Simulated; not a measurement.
# GaN (Fm-3m): phonons and vibrational spectra, part 2 of 2

Task: relax GaN (Fm-3m), then find its harmonic phonons.

DFT LDA, scalar-relativistic, plane waves, norm-conserving pseudopotentials.

So far. Step 4 (Tight relaxation): The forces vanish by symmetry and the pressure is 0.000 GPa, within the tolerances set. The cell now holds 9.12 Å³/atom. Step 5 (Zone-centre response): Before it was imposed, the acoustic sum rule was missed by 7.9e-4 eV/Å² and the charge sum rule by 6.0e-4 e. Small misses are needed for a sound result but don't prove that mesh and cutoff are converged. The lowest optical mode is real, 249 cm⁻¹. The relaxed cell has a = 4.179 Å (conventional setting).

## Step 6: The dispersion (continued)

The partial phonon density of states has structure finer than the step of the table below, so its rows give means over 25 cm⁻¹, whole bins alone (the curve runs from -10 to 691 cm⁻¹). Peaks (cm⁻¹: height): Ga 166.3: 0.0331, 254.5: 0.0180; N 258.9: 0.00862, 316.2: 0.00734, 422.0: 0.00898, 638.1: 0.0144.

Phonopy on the run's constants, 21x21x21 mesh, Gaussian sigma 5.0 cm-1. Interpolated from a 4×4×4 q mesh. The partial phonon density of states by wavenumber; means over each step; values in 1/cm⁻¹/cell:

```csv
wavenumber (cm⁻¹),Ga,N
25,7.2e-5,1.2e-5
50,3.6e-4,6.0e-5
75,9.8e-4,1.2e-4
100,0.00287,2.3e-4
125,0.00803,3.5e-4
150,0.0235,3.8e-4
175,0.0270,2.5e-4
200,0.0136,0.00153
225,0.00655,0.00479
250,0.0127,0.00648
275,0.0107,0.00614
300,0.00687,0.00564
325,0.00196,0.00601
350,0.00122,0.00598
375,0.00172,0.00663
400,3.5e-4,0.00749
425,1.6e-4,0.00802
450,1.0e-4,0.00624
475,5.2e-5,0.00535
500,2.3e-5,0.00467
525,7.4e-6,0.00360
550,0,0.00182
575,7.6e-6,0.00529
600,7.6e-5,0.00936
625,4.0e-4,0.0131
650,6.9e-4,0.0101
675,4.6e-5,3.5e-4
```

Second derivatives of the energy by pair, one row for each kind of neighbour of each atom listed. Each entry sums the pair over the periodic images of the supercell that the q mesh stands for, and in a polar crystal it holds the long-range dipole part too. Force constants by pair, by row:

```csv
atom,neighbour,distance (Å),third of the trace (eV/Å²),along the pair's line (eV/Å²)
Ga1,itself,0,12.37,–
Ga1,N,2.09,-1.07,-0.8196
Ga1,Ga,2.955,-0.2283,-3.133
Ga1,N,3.619,-0.0369,0.7654
Ga1,Ga,4.179,-0.5912,-1.547
Ga1,N,4.673,0.0884,0.6096
Ga1,Ga,5.119,-0.0489,-0.3937
Ga1,Ga,5.91,0.062,-0.4794
Ga1,N,6.269,0.0623,0.2393
N2,itself,0,11.29,–
N2,Ga,2.09,-1.07,-0.8196
N2,N,2.955,-0.4417,-2.807
N2,Ga,3.619,-0.0369,0.7654
N2,N,4.179,0.1423,-0.1967
N2,Ga,4.673,0.0884,0.6096
N2,N,5.119,-0.054,-0.2981
N2,N,5.91,-0.355,-1.088
N2,Ga,6.269,0.0623,0.2393
```

Harmonic thermodynamic functions per atom, from the density of states. Interpolated from a 4×4×4 q mesh. Thermodynamic functions, by row:

```csv
T (K),F_vib (meV/atom),S (J/mol-atom/K),C_V (J/mol-atom/K)
0,60.84,0,0
50,60.78,0.619,2.097
100,59.67,3.966,8.197
200,51.15,12.43,16.18
300,34.33,19.8,19.97
400,10.58,25.83,21.84
500,-18.86,30.82,22.85
600,-53.05,35.05,23.44
700,-91.3,38.69,23.82
800,-133.1,41.89,24.07
900,-178,44.73,24.25
1000,-225.7,47.3,24.38
```

Harmonic mean-square displacement, third of the trace. Interpolated from a 4×4×4 q mesh. Mean square displacements, by row:

```csv
T (K),Ga1 U_eq (Å²),N2 U_eq (Å²)
0,0.00131,0.00306
100,0.00163,0.00321
300,0.00355,0.00482
600,0.00682,0.00832
```

Symmetry leaves 8 wavevectors to solve. The lowest mode among them, the acoustic zeros apart, lies at q = (0, 0, 0.25) and is real, 118 cm⁻¹.

## Step 7: Another isotope, element Ga, natural mass 69.723 amu

An isotope changes the mass and not the force constants, so no new electronic calculation is needed; the shifts show which modes move this element.

The same force constants with the mass of Ga changed from 69.723 to 70.925 u (phonopy, no LO-TO term). Both lists are sorted by frequency; levels can cross, so a row need not hold one and the same mode. Modes under 3 cm⁻¹ are left out. Isotope shifts, by row:

```csv
q,rank,natural mass (cm⁻¹),changed mass (cm⁻¹)
0 0 0,4,249.4,249.1
0 0 0,5,249.4,249.1
0 0 0,6,249.4,249.1
0 0 0.25,1,117.8,116.8
0 0 0.25,2,117.8,116.8
0 0 0.25,3,254.3,254.2
0 0 0.25,4,254.3,254.2
0 0 0.25,5,265.9,263.9
0 0 0.25,6,660.4,659.8
0 0 -0.5,1,155,153.7
0 0 -0.5,2,155,153.7
0 0 -0.5,3,188.5,188.5
0 0 -0.5,4,188.5,188.5
0 0 -0.5,5,377.8,374.6
0 0 -0.5,6,649.6,649.6
0 0.25 0.25,1,136.7,135.5
0 0.25 0.25,2,136.7,135.5
0 0.25 0.25,3,227.5,225.7
0 0.25 0.25,4,370.2,370.1
0 0.25 0.25,5,370.2,370.1
0 0.25 0.25,6,624.2,623.9
```

A mode of this element alone would shift by -0.85 %. The highest zone-centre frequency without the field goes from 249.4 to 249.1 cm⁻¹ (-0.1 %). The product of the frequency ratios over all optical modes at Γ is 0.996; the product rule, (m/m′)^(3k/2) (M′/M)^(3/2) with k = 1 such atoms and M the mass of the cell, gives 0.996.

## Step 8: Isotope substitution, element N, natural mass 14.007 amu

The same for N, from 14.01 to 15.00 u.

The same force constants with the mass of N changed from 14.007 to 15.000 u (phonopy, no LO-TO term). Both lists are sorted by frequency; levels can cross, so a row need not hold one and the same mode. Modes under 3 cm⁻¹ are left out. Isotope shifts, by row:

```csv
q,rank,natural mass (cm⁻¹),changed mass (cm⁻¹)
0 0 0,4,249.4,242.5
0 0 0,5,249.4,242.5
0 0 0,6,249.4,242.5
0 0 0.25,1,117.8,117.5
0 0 0.25,2,117.8,117.5
0 0 0.25,3,254.3,246.3
0 0 0.25,4,254.3,246.3
0 0 0.25,5,265.9,264.9
0 0 0.25,6,660.4,640.7
0 0 -0.5,1,155,155
0 0 -0.5,2,155,155
0 0 -0.5,3,188.5,182.2
0 0 -0.5,4,188.5,182.2
0 0 -0.5,5,377.8,377.8
0 0 -0.5,6,649.6,627.8
0 0.25 0.25,1,136.7,136.5
0 0.25 0.25,2,136.7,136.5
0 0.25 0.25,3,227.5,227
0 0.25 0.25,4,370.2,358
0 0.25 0.25,5,370.2,358
0 0.25 0.25,6,624.2,604.5
```

A mode of this element alone would shift by -3.37 %. The highest zone-centre frequency without the field goes from 249.4 to 242.5 cm⁻¹ (-2.8 %). The product of the frequency ratios over all optical modes at Γ is 0.918; the product rule, (m/m′)^(3k/2) (M′/M)^(3/2) with k = 1 such atoms and M the mass of the cell, gives 0.918.

## Step 9: Outcome

```yaml
space_group_after_relaxation_within_0p01_a: Fm-3m
volume_per_atom: 9.12 Å³
gap_on_the_k_mesh: 0.616 eV
highest_optical_mode_at_the_zone_centre_no_lo_to_term: 249 cm⁻¹
top_of_the_zone_centre_spectrum_with_the_field: 659 cm⁻¹
lowest_optical_zone_centre_mode: 249 cm⁻¹
mean_high_frequency_dielectric_constant: 8.01
mean_static_dielectric_constant: 56.0
largest_born_charge_third_of_the_trace: 3.59 e
lowest_mode_on_the_q_mesh_acoustic_modes_at_gamma_apart: 118 cm⁻¹
highest_frequency_on_the_path_or_at_a_solved_wavevector: 661 cm⁻¹
zero_point_energy_per_atom: 60.8 meV
heat_capacity_at_300_k: 20.0 J/(mol atoms K)
vibrational_entropy_at_300_k: 19.8 J/(mol atoms K)
debye_temperature_second_moment: 682 K
imaginary_modes_on_the_4x4x4_q_mesh: none
```

**Reading.** The structure is a minimum as far as tested: no mode is imaginary at the 8 irreducible wavevectors of the 4×4×4 mesh, and the softest away from the acoustic zeros lies at 118 cm⁻¹. Without the field, the optical modes at Γ form one degenerate level at 249 cm⁻¹. The highest mode in this list at Γ, 249.4 cm⁻¹, is mostly motion of N (83 % of the kinetic energy). With the macroscopic field of the longitudinal modes the top of the zone-centre spectrum lies at 659 cm⁻¹, against 249 cm⁻¹ without it. Lattice motion raises the mean dielectric constant from 8.012 to 55.97. The strongest infrared line is at 249 cm⁻¹. No mode is Raman active to first order. These are harmonic frequencies at zero temperature: anharmonic shifts, linewidths and thermal expansion are left out.

Measured cost of this study's runs, whether or not they are used above (LDA, GaN, 2 atoms, cutoff 1142.9 eV), all on 4 threads of Arm Neoverse V1, shared host:

| run | k-mesh | q-mesh | wall time |
| --- | --- | --- | --- |
| SCF | 8×8×8 | – | 0.48 s |
| cell relaxation | 8×8×8 | – | 2.4 s |
| cell relaxation | 10×10×10 | – | 1.8 s |
| cell relaxation | 12×12×12 | – | 4 s |
| DFPT phonons and Raman tensors | 12×12×12 | – | 2.3 min |
| DFPT phonons | 12×12×12 | 4×4×4 | 3.6 min |

[Logs are printed without paths, hosts, clocks, repeated set-up lines and the standing remarks that a program may print on its own settings, such as how far it seeks lower states.]

[Hosts, paths, dates, database ids (printed as entryN), source tags and the programs' standing remarks are cut or masked in the printed files.]
